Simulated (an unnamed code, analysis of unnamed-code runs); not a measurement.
# Al2O3 (R-3c):V_O, energy along the line between two charge states (+1/0), part 2 of 3

Aim: the energy curves of two charge states of V_O in Al2O3 (R-3c) along the line between their structures, and what follows for transitions and capture. Model: a cell of 80 host atoms with 1 O taken out, both states relaxed beforehand.

unnamed code; plane-wave PAW DFT, PBE; two charge states of a defect supercell on the line between their minima, with what follows for optical transitions and capture.

So far. Step 3 (Single points along the line): On a common scale the upper curve is charge +1 with an electron at the conduction bottom, so its minimum is set 3.12 eV (gap less level) over that of charge 0. Step 4 (Configuration-coordinate diagram): ΔQ = 1.907 amu½ Å, ΔR = 0.379 Å, so the mode's mass is 25.4 amu. Point groups read at 0.1 Å tolerance: 2 (lower state), 2 (upper state).

## Step 6: Orbitals for the electron–phonon coupling

Level of this step: plane-wave DFT on norm-conserving files, PBE; tight single point of a defect supercell with an export of orbitals (unnamed code).

The coupling needs overlaps of orbitals at neighbouring structures, which the program takes from norm-conserving runs with a tight threshold. They are made at the minimum of charge 0, the less charged state, and at four steps along the line, two short and two twice as long. The cutoff is set under the files' recommended 1240 eV to save time; its effect on the coupling is not tested here.

The input cc1.nc0/input.yaml has the atoms of cc1.q0.l0/input.yaml; these sections differ:

```yaml
crystal:
  symmetry: { detect: false }
basis:
  xc_grid: 2
  ecutwfc: 820
hamiltonian:
  xc: pbe
  pseudopotentials: { kind: nc }
scf:
  occupations: { method: fermi_dirac, width: 0.01 }
  max_iter: 120
  lower_state_search: "off"
  n_extra_bands: 71
  convergence: { dr2_threshold: "1.0e-12 eV" }
output:
  orbitals: { bands: [v30, c30], seedname: "../cc1.nc0" }
  eigenstates: { localisation: true }
checkpoint:
  write: "../cc1.nc0.run"
  compress: false
  write_wavefunctions: true
  write_every: 100000
```

Left out against it: crystal.host.

Command:

```console
> dft run input.yaml --threads 4 --pin off --max-ram 11304MiB --backend cpu --events-out ev --progress --plain --runs-dir out
```

Numbers of over 12 decimals in the logs are rounded to 6 here.

What it wrote:

```text
[...]
Warning: basis.ecutwfc = 820 eV is below the records' recommended 1240 eV, and the density's cutoff is lower with it unless basis.ecutrho_ratio is high enough to keep the records' density cutoff: compare with a run at a higher cutoff
[...]
Crystal: 79 atoms, lattice volume = 700.532 Å³
Basis set: ecut = 820 eV, 37265 PW (Γ), exchange–correlation on 200×200×200 points (8 copies of the dense FFT grid, shifted against one another)
Bands: 260, of which v1, the nominal top of the filled ones, is band 189 counted from 1 (188 counted from 0)
Symmetry: 1 space group operations
k-points: 1
[...]
SCF iter   1: F=—  HF=-27284.590396 eV  |F-HF|=—  |Δ(HF+E_count)|=         —  Δρ=1.22e-1  dr2=9.35e1  ethr=3.10e-3  ⟨swp⟩=6.0  Hψ=1155  notcnv=0  defer=45
[...]
SCF iter  15: F=-27258.972028 eV  HF=-27258.972028 eV  |F-HF|=7.28e-12  |Δ(HF+E_count)|=  7.28e-12  Δρ=6.48e-9  dr2=2.17e-13  ethr=1.00e-12  ⟨swp⟩=17.0  Hψ=1643  notcnv=0
Converged-ψ floor refinement (derivative, response, wavefunction or occupation consumer): ⟨swp⟩=16.0  Hψ=1085  notcnv=0
SCF 1 converged in 15 iterations: F = -27258.972028 eV  dr2 = 2.17e-13
SCF converged after 15 iterations
Free energy (F): -27258.972028 eV
[...]
Internal energy: -27258.972028 eV  (E = F + TS)
E sigma→0 (E₀):  -27258.972028 eV
Fermi energy:    11.403840 eV
[...]
--- Band table (eV) ---
[...]
```

Run time: 19 s. Hardware: 4 threads of Arm Neoverse V2, shared host; peak memory 1.7 GiB; 74 s of CPU time.

Levels next to the filling edge (bands from 0):

```csv
spin,band,energy (eV),occupation,spread over (atoms)
both,183,7.023,2.00,29.6
both,184,7.041,2.00,32.8
both,185,7.176,2.00,45.2
both,186,7.199,2.00,46.4
both,187,7.216,2.00,40.3
both,188,9.480,2.00,9.6
both,189,13.328,0.00,78.0
both,190,14.178,0.00,9.8
both,191,14.348,0.00,11.9
both,192,14.795,0.00,17.9
both,193,15.665,0.00,62.9
```

The displaced runs:

```csv
Q (amu½ Å),outcome,energy less the first (meV),time
-0.2664,converged,19.07,17 s
-0.1332,converged,4.67,17 s
0.1332,converged,4.89,17 s
0.2664,converged,19.15,18 s
```

## Step 7: The coupling

The slope of the matrix element between the defect level and the band-edge states, along the line, is the coupling that drives capture.

cc1.yaml

```yaml
reference: cc1.nc0.orbitals
displaced: [cc1.nc1.orbitals, cc1.nc2.orbitals, cc1.nc3.orbitals, cc1.nc4.orbitals]
states: [v8, c8]
```

Command:

```console
> dft overlap-orbitals cc1.yaml
```

What it wrote:

```text
5 exports of 60 bands, 1 k-points, 1 spin channels
  cc1.nc1.orbitals: displacement 0.0529 Å, of one atom 0.0300 Å at most, of the centre of mass 0.0000 Å (removed); Q -0.26636 amu^1/2 Å
[...]
electron–phonon couplings W at the reference, in eV/(amu^1/2 Å), by a polynomial of degree 3 in Q (geometries fitted: 4); the fit error is an estimate, the difference from a quadratic fit; collinearity error 3.7e-8
k-point 0 (0.0000, 0.0000, 0.0000)
  state  energy (eV)  occupation  completeness       dE/dQ
  v8          7.0039      2.0000      0.999696    -0.02860
  v7          7.0042      2.0000      0.999829    -0.03624
  v6          7.0229      2.0000      0.999873    -0.05942
  v5          7.0406      2.0000      0.999714    -0.07134
  v4          7.1762      2.0000      0.999879    -0.05759
  v3          7.1994      2.0000      0.999883    -0.05011
  v2          7.2164      2.0000      0.999795    -0.05642
  v1          9.4796      2.0000      0.999415     1.02711
  c1         13.3281      0.0000      0.999932    -0.00016
  c2         14.1775      0.0000      0.999590     0.59354
  c3         14.3475      0.0000      0.999507     0.76080
  c4         14.7948      0.0000      0.999363     0.62117
  c5         15.6651      0.0000      0.999916    -0.03698
  c6         15.8038      0.0000      0.999833     0.03740
  c7         16.1629      0.0000      0.999762    -0.00972
  c8         16.3477      0.0000      0.999881    -0.04400
  pair         difference (eV)         |W| |W corrected|   fit error   |W| (eV per Å of the norm)  derivative coupling of corrected W (1/(amu^1/2 Å))
  v1 c1                 3.8485    0.218381      0.224905    0.000251                     1.100061             0.058440
  c4 c6                 1.0090    0.209946      0.209984    0.000321                     1.057568             0.208117
[...]
v7 v1                 2.4754    0.024343      0.023673    0.000020                     0.122624             0.009563
[...]
largest fit error between levels: 0.000321 eV/(amu^1/2 Å)
written to cc1.orbital_overlaps
```

It took 0.27 s on 4 threads.

W = d⟨defect|H|band⟩/dQ in eV amu⁻½ Å⁻¹, root mean square over the states named: the first spread-out states under and over the defect level, with partners within 0.06 eV, five at most; they need not be the host's band edges:

```csv
carrier,spin,defect level,edge states,|W|,|W| with the projectors' correction,fit error,slope of the defect level (same unit)
hole,both,v1,v2 v3 v4,0.0105,0.0108,1.2e-6,1.027
electron,both,v1,c1,0.218,0.225,2.5e-4,1.027
```

The largest couplings of the defect level to single states of the window: c1 (+3.85 eV) 0.22, c5 (+6.18 eV) 0.056, c3 (+4.87 eV) 0.030, c7 (+6.68 eV) 0.025, v7 (-2.48 eV) 0.024.

## Step 8: Masses of the carriers

A charged centre draws or repels the carrier, by a factor that depends on its mass.

masses/input.yaml

```yaml
crystal:
  lattice:
    - [2.4039417635, 1.3879164242, 4.3742070981]
    - [-2.4039417635, 1.3879164242, 4.3742070981]
    - [0.0, -2.7758328485, 4.3742070981]
  atoms:
    - { symbol: Al, position: [0.6478877068, 0.6478877068, 0.6478877068] }
    - { symbol: Al, position: [0.8521122932, 0.8521122932, 0.8521122932] }
    - { symbol: Al, position: [0.1478877068, 0.1478877068, 0.1478877068] }
    - { symbol: Al, position: [0.3521122932, 0.3521122932, 0.3521122932] }
    - { symbol: O, position: [0.4438508617, 0.0561491383, 0.75] }
    - { symbol: O, position: [0.9438508617, 0.25, 0.5561491383] }
    - { symbol: O, position: [0.0561491383, 0.75, 0.4438508617] }
    - { symbol: O, position: [0.75, 0.4438508617, 0.0561491383] }
    - { symbol: O, position: [0.25, 0.5561491383, 0.9438508617] }
    - { symbol: O, position: [0.5561491383, 0.9438508617, 0.25] }
basis:
  ecutwfc: 420
  xc_grid: 2
hamiltonian:
  xc: pbe
  pseudopotentials: { kind: paw, paw: { folder: soft_1 } }
kpoints:
  mp_grid: { grid: [7, 7, 7] }
scf:
  occupations: { method: fixed }
  n_extra_bands: 6
  self_checks: high
output:
  eigenstates:
    kpoints:
      - [0.0, 0.0, 0.0]
      - [0.01147798, -0.01147798, 0.0]
      - [-0.01147798, 0.01147798, 0.0]
      - [0.00662681, 0.00662681, -0.01325363]
      - [-0.00662681, -0.00662681, 0.01325363]
      - [0.0208853, 0.0208853, 0.0208853]
      - [-0.0208853, -0.0208853, -0.0208853]
      - [0.0, 0.0, 0.0]
      - [0.01147798, -0.01147798, 0.0]
      - [-0.01147798, 0.01147798, 0.0]
      - [0.00662681, 0.00662681, -0.01325363]
      - [-0.00662681, -0.00662681, 0.01325363]
      - [0.0208853, 0.0208853, 0.0208853]
      - [-0.0208853, -0.0208853, -0.0208853]
checkpoint:
  read: "../edges.run"
```

Command:

```console
> dft run input.yaml --threads 4 --pin off --max-ram 11304MiB --backend cpu --events-out ev --progress --plain --runs-dir out
```

What it wrote:

```text
[...]
Crystal: 10 atoms, lattice volume = 87.566 Å³
Basis set: ecut = 420 eV, 1707 PW (Γ), exchange–correlation on 72×72×72 points (8 copies of the dense FFT grid, shifted against one another)
Bands: 30, of which v1, the nominal top of the filled ones, is band 24 counted from 1 (23 counted from 0)
Symmetry: 12 space group operations
[...]
k-points: 44 of 343
[...]
SCF 1 converged in 2 iterations: F = -5569.657201 eV  dr2 = 1.05e-8
[...]
NSCF: frozen V_eff on 14 k-points
SCF converged after 2 iterations
Free energy (F): -5569.657201 eV
[...]
Internal energy: -5569.657201 eV  (E = F + TS)
E sigma→0 (E₀):  -5569.657201 eV
Fermi energy:    7.325047 eV
[...]
--- Band table (eV; the first three rows and the last of 44) ---
[...]
[... further k-points left out ...]
```

Wall time 1.2 s (4 threads); peak memory 0.39 GiB; 4.2 s of CPU time.

Second differences of the edge levels at 0.03 Å⁻¹, averaged as inverse masses over directions and degenerate bands, give 0.37 mₑ for electrons and 0.95 mₑ for holes (no spin–orbit coupling). They enter the Sommerfeld factor and the thermal velocity alone.

## Step 9: Capture of an electron, charge +1 to 0

The curves, the energy released (gap less level) and the coupling give the rate of capture by emission of many phonons. The lines are broadened by 0.8 of the final state's quantum from a parabola through all points (the command fits its own curves, starred points included); the degeneracy counts equivalent final structures from the two point groups.

cc1.electron.yaml

```yaml
curves:
  runs:
    initial: [cc1.qp1_M1.lm0.5.run, cc1.qp1_M1.lm0.25.run, cc1.qp1_M1.l0.run, cc1.qp1_M1.l0.25.run, cc1.qp1_M1.l0.5.run, cc1.qp1_M1.l0.75.run, cc1.qp1_M1.l1.run, cc1.qp1_M1.l1.25.run, cc1.qp1_M1.l1.5.run]
    final: [cc1.q0.lm0.5.run, cc1.q0.lm0.25.run, cc1.q0.l0.run, cc1.q0.l0.25.run, cc1.q0.l0.5.run, cc1.q0.l0.75.run, cc1.q0.l1.run, cc1.q0.l1.25.run, cc1.q0.l1.5.run]
energy_released: "3.121 eV"
coupling: 0.225
coupling_at: final
degeneracy: 1
carrier:
  effective_mass: 0.372
  charge_ratio: -1
  epsilon: 10.31
temperatures: [77, 150, 300, 400, 500, 700]
broadening: "35.6 meV"
```

Command:

```console
> dft capture-carriers cc1.electron.yaml
```

What it wrote:

```text
initial          Q = 1.9068 u^1/2 Å, phonon energy 0.04834 eV, fitted to 0.00622 eV r.m.s.
final            Q = -0.0026 u^1/2 Å, phonon energy 0.04402 eV, fitted to 0.01843 eV r.m.s.
crossing         Q = 4.9890 u^1/2 Å, 2.6553 eV over the initial minimum, past the computed points
off the line     0.0000 u^1/2 Å at the most
volume           700.53 Å^3
   T (K)   rate (1/s)   Sommerfeld   C (cm^3/s)     σ (cm^2)
    77.0    1.9947e-5     1.8993e1   2.6539e-25   2.7356e-32
   150.0    4.4893e-5     1.3610e1   4.2802e-25   3.1611e-32
   300.0    5.4445e-3     9.6347e0   3.6747e-23   1.9190e-30
   400.0    2.0325e-1     8.3547e0   1.1896e-21   5.3799e-29
   500.0     5.6059e0     7.4850e0   2.9394e-20   1.1890e-27
   700.0     1.3526e3     6.3516e0   6.0185e-18   2.0576e-25
note: cc1.qp1_M1.l1.run: stability_check_not_made
note: cc1.q0.l0.run: the other state has another charge; in a polar crystal, type polar_host for the relaxation beyond the cell
```

The job ended after 0.32 s (4 threads).

The same call with one choice changed, at 300 K:

```csv
change,C (cm³/s),ratio to the first
none,3.67e-23,1
a broadening of 1.2 phonon quanta,8.60e-23,2.3
a broadening of 0.1 phonon quanta (wrong on purpose),9.60e-24,0.26
the coupling taken at the initial minimum (wrong on purpose),1.37e-23,0.37
```

With curves fitted to degree 4 the command refused:

```text
Error: invalid value for `curves`: the initial curve: the fitted polynomial of degree 4 falls without bound. Take an even degree from 2, another one if this is even, or add points further out
```

## Step 10: Capture of a hole, charge 0 to +1

The curves, the energy released (the level) and the coupling give the rate of capture by emission of many phonons. The lines are broadened by 0.8 of the final state's quantum from a parabola through all points (the command fits its own curves, starred points included); the degeneracy counts equivalent final structures from the two point groups.

cc1.hole.yaml

```yaml
curves:
  runs:
    initial: [cc1.q0.lm0.5.run, cc1.q0.lm0.25.run, cc1.q0.l0.run, cc1.q0.l0.25.run, cc1.q0.l0.5.run, cc1.q0.l0.75.run, cc1.q0.l1.run, cc1.q0.l1.25.run, cc1.q0.l1.5.run]
    final: [cc1.qp1_M1.lm0.5.run, cc1.qp1_M1.lm0.25.run, cc1.qp1_M1.l0.run, cc1.qp1_M1.l0.25.run, cc1.qp1_M1.l0.5.run, cc1.qp1_M1.l0.75.run, cc1.qp1_M1.l1.run, cc1.qp1_M1.l1.25.run, cc1.qp1_M1.l1.5.run]
energy_released: "2.729 eV"
coupling: 0.0108
coupling_at: initial
degeneracy: 1
carrier:
  effective_mass: 0.949
  charge_ratio: 0
  epsilon: 10.31
temperatures: [200, 250, 300, 350, 500, 700]
broadening: "38.8 meV"
```

Command:

```console
> dft capture-carriers cc1.hole.yaml
```

What it wrote:

```text
initial          Q = 1.9096 u^1/2 Å, phonon energy 0.04402 eV, fitted to 0.01843 eV r.m.s.
final            Q = 0.0002 u^1/2 Å, phonon energy 0.04834 eV, fitted to 0.00622 eV r.m.s.
[...]
off the line     0.0000 u^1/2 Å at the most
volume           700.53 Å^3
   T (K)   rate (1/s)   Sommerfeld   C (cm^3/s)     σ (cm^2)
   200.0     3.1586e5     1.0000e0   2.2127e-16   2.2604e-23
   250.0     9.3019e5     1.0000e0   6.5163e-16   5.9540e-23
   300.0     2.7399e6     1.0000e0   1.9194e-15   1.6009e-22
   350.0     7.5489e6     1.0000e0   5.2882e-15   4.0837e-22
   500.0     9.0396e7     1.0000e0   6.3325e-14   4.0914e-21
   700.0     8.2411e8     1.0000e0   5.7731e-13   3.1524e-20
note: cc1.qp1_M1.l1.run: stability_check_not_made
note: cc1.qp1_M1.l1.run: the other state has another charge; in a polar crystal, type polar_host for the relaxation beyond the cell
```

The job ended after 0.3 s (4 threads).

The same call with one choice changed, at 300 K:

```csv
change,C (cm³/s),ratio to the first
none,1.92e-15,1
a broadening of 0.1 phonon quanta (wrong on purpose),3.17e-15,1.7
a broadening of 0.5 phonon quanta,1.79e-15,0.93
"3.329 eV released, off the level's value on purpose (wrong on purpose)",2.70e-19,1.4e-4
```

## Step 11: Vibrational modes, charge 0

Displacing only the atoms next to the defect is far cheaper than the whole cell and serves for modes that stay there; each atom costs up to six self-consistent solves.

The 12 atoms nearest to the defect's starting centre are displaced in turn, the others stay at rest.

The input phon.q0/input.yaml has the atoms of cc1.q0.l0/input.yaml; these sections differ:

```yaml
output: {}
checkpoint:
  read: "../q0.relax_smeared.run"
  write: "../phon.q0.run"
  compress: false
  write_wavefunctions: false
  write_every: 100000
phonons:
  supercell: [1, 1, 1]
  displaced_sites: [1, 15, 17, 40, 44, 46, 51, 52, 55, 56, 63, 78]
```

Command:

```console
> dft run input.yaml --threads 4 --pin off --max-ram 11304MiB --backend cpu --events-out ev --progress --plain --runs-dir out
```

What it wrote:

```text
[...]
Crystal: 79 atoms, lattice volume = 700.532 Å³
Basis set: ecut = 420 eV, 13721 PW (Γ), exchange–correlation on 144×144×144 points (8 copies of the dense FFT grid, shifted against one another)
Bands: 268, of which v1, the nominal top of the filled ones, is band 189 counted from 1 (188 counted from 0)
Symmetry: 1 space group operations
k-points: 1
[...]
SCF iter   5: F=-43985.313217 eV  HF=-43985.313217 eV  |F-HF|=2.18e-11  |Δ(HF+E_count)|=  2.18e-11  Δρ=7.65e-8  dr2=2.97e-11  ethr=1.00e-12  ⟨swp⟩=4.0  Hψ=754  notcnv=0
SCF 1 converged in 5 iterations: F = -43985.313217 eV  dr2 = 2.97e-11
[...]
SCF 2 converged in 8 iterations: F = -43985.313166 eV  dr2 = 1.44e-12
[...]
SCF 3 converged in 5 iterations: F = -43985.313159 eV  dr2 = 9.09e-13
[...]
SCF 4 converged in 8 iterations: F = -43985.313162 eV  dr2 = 1.09e-12
[...]
SCF 5 converged in 4 iterations: F = -43985.313167 eV  dr2 = 5.49e-12
[...]
SCF 6 converged in 8 iterations: F = -43985.313180 eV  dr2 = 1.73e-12
[...]
SCF 7 converged in 5 iterations: F = -43985.313169 eV  dr2 = 1.02e-12
[...]
SCF 8 converged in 8 iterations: F = -43985.313180 eV  dr2 = 1.33e-12
[...]
SCF 70 converged in 8 iterations: F = -43985.313159 eV  dr2 = 1.49e-12
[...]
[... 6 atoms left out ...]
  atom  52  Al     0.00015526     0.00021902    -0.00091546
  atom  53  Al    -0.00003500     0.00102699     0.00061547
  [... 2 atoms left out ...]
  atom  56  O      0.00073450    -0.00013703    -0.00130881
  atom  57  O      0.00089579    -0.00126630    -0.00070871
  [... 21 atoms left out ...]
  atom  79  O     -0.00388645    -0.00022627     0.00054143
  max |Σ_I F_I| component: 1.73e-7 eV/Å
--- Band table (eV) ---
[...]
--- Phonons: 72 displaced members + reference (amplitude 0.0025 Å, Σ member SCF iterations 467) ---
  symmetry images taken by strict's conditions (phonons.symmetry_images: auto; settled by no image being taken that strict refuses)
  force constants formed among 12 of 79 sites (Al 1, O 15, O 17, Al 40, O 44, O 46, Al 51, Al 52, O 55, O 56, O 63, O 78); the other 67 at rest. The modes move the named sites alone.
  the frequencies, the zero-point energy and the sums are of the block with the acoustic sum rule laid on its rows. Row sums over every site: 9.9e-5 eV/Å² at the most
  transpose residual: 8.4e-5 eV/Å²
  largest component of a force at the reference: 4.3e-3 eV/Å on a named site, 2.6e-3 eV/Å on a site at rest
  frequencies among the named sites at Γ of the cell (cm⁻¹): 242.95 276.59 276.60 336.11 338.72 356.92 362.24 376.20 381.96 393.66 402.30 406.08 408.30 419.27 420.87 429.91 432.31 445.72 451.54 475.75 491.84 500.98 504.00 533.33 543.92 554.36 580.61 584.61 [...]
  unstable modes among the named sites: 0
  frequencies as built, with no sum rule (cm⁻¹): 242.95 276.59 276.60 336.11 338.72 356.92 362.24 376.20 381.96 393.66 402.30 406.08 408.30 419.27 420.87 429.91 432.31 445.72 451.54 475.75 491.84 500.98 504.00 533.33 543.92 554.35 580.61 584.61 591.57 615.43 [...]
  zero-point energy: 1.054119 eV/cell   skipped modes (ω ≤ 0): 0
  not written: the harmonic force-constant file, the file of eigenvectors (these modes' are written with the force constants), the density of states and the dispersion, which are of every site
[key lines of the parts left out:]
SCF converged after 5 iterations
Free energy (F): -43985.313217 eV
Fermi energy:    11.418245 eV
```

Wall time 4 min (4 threads); peak memory 0.95 GiB; 15 min of CPU time.

Frequencies (cm⁻¹): 243, 277, 277, 336, 339, 357, 362, 376, 382, 394, 402, 406, 408, 419, 421, 430, 432, 446, 452, 476, 492, 501, 504, 533, 544, 554, 581, 585, 592, 615, 616, 628, 644, 651, 663, 668.

[end of part 2 of 3]

[Logs are printed without paths, hosts, clocks, repeated set-up lines and the standing remarks that a program may print on its own settings, such as how far it seeks lower states.]

[Hosts, paths, dates, database ids (printed as entryN), source tags and the programs' standing remarks are cut or masked in the printed files.]

[For some hosts the program warned that the k-mesh of the response run may be too coarse for force constants and the static dielectric constant; such warnings are not shown here.]
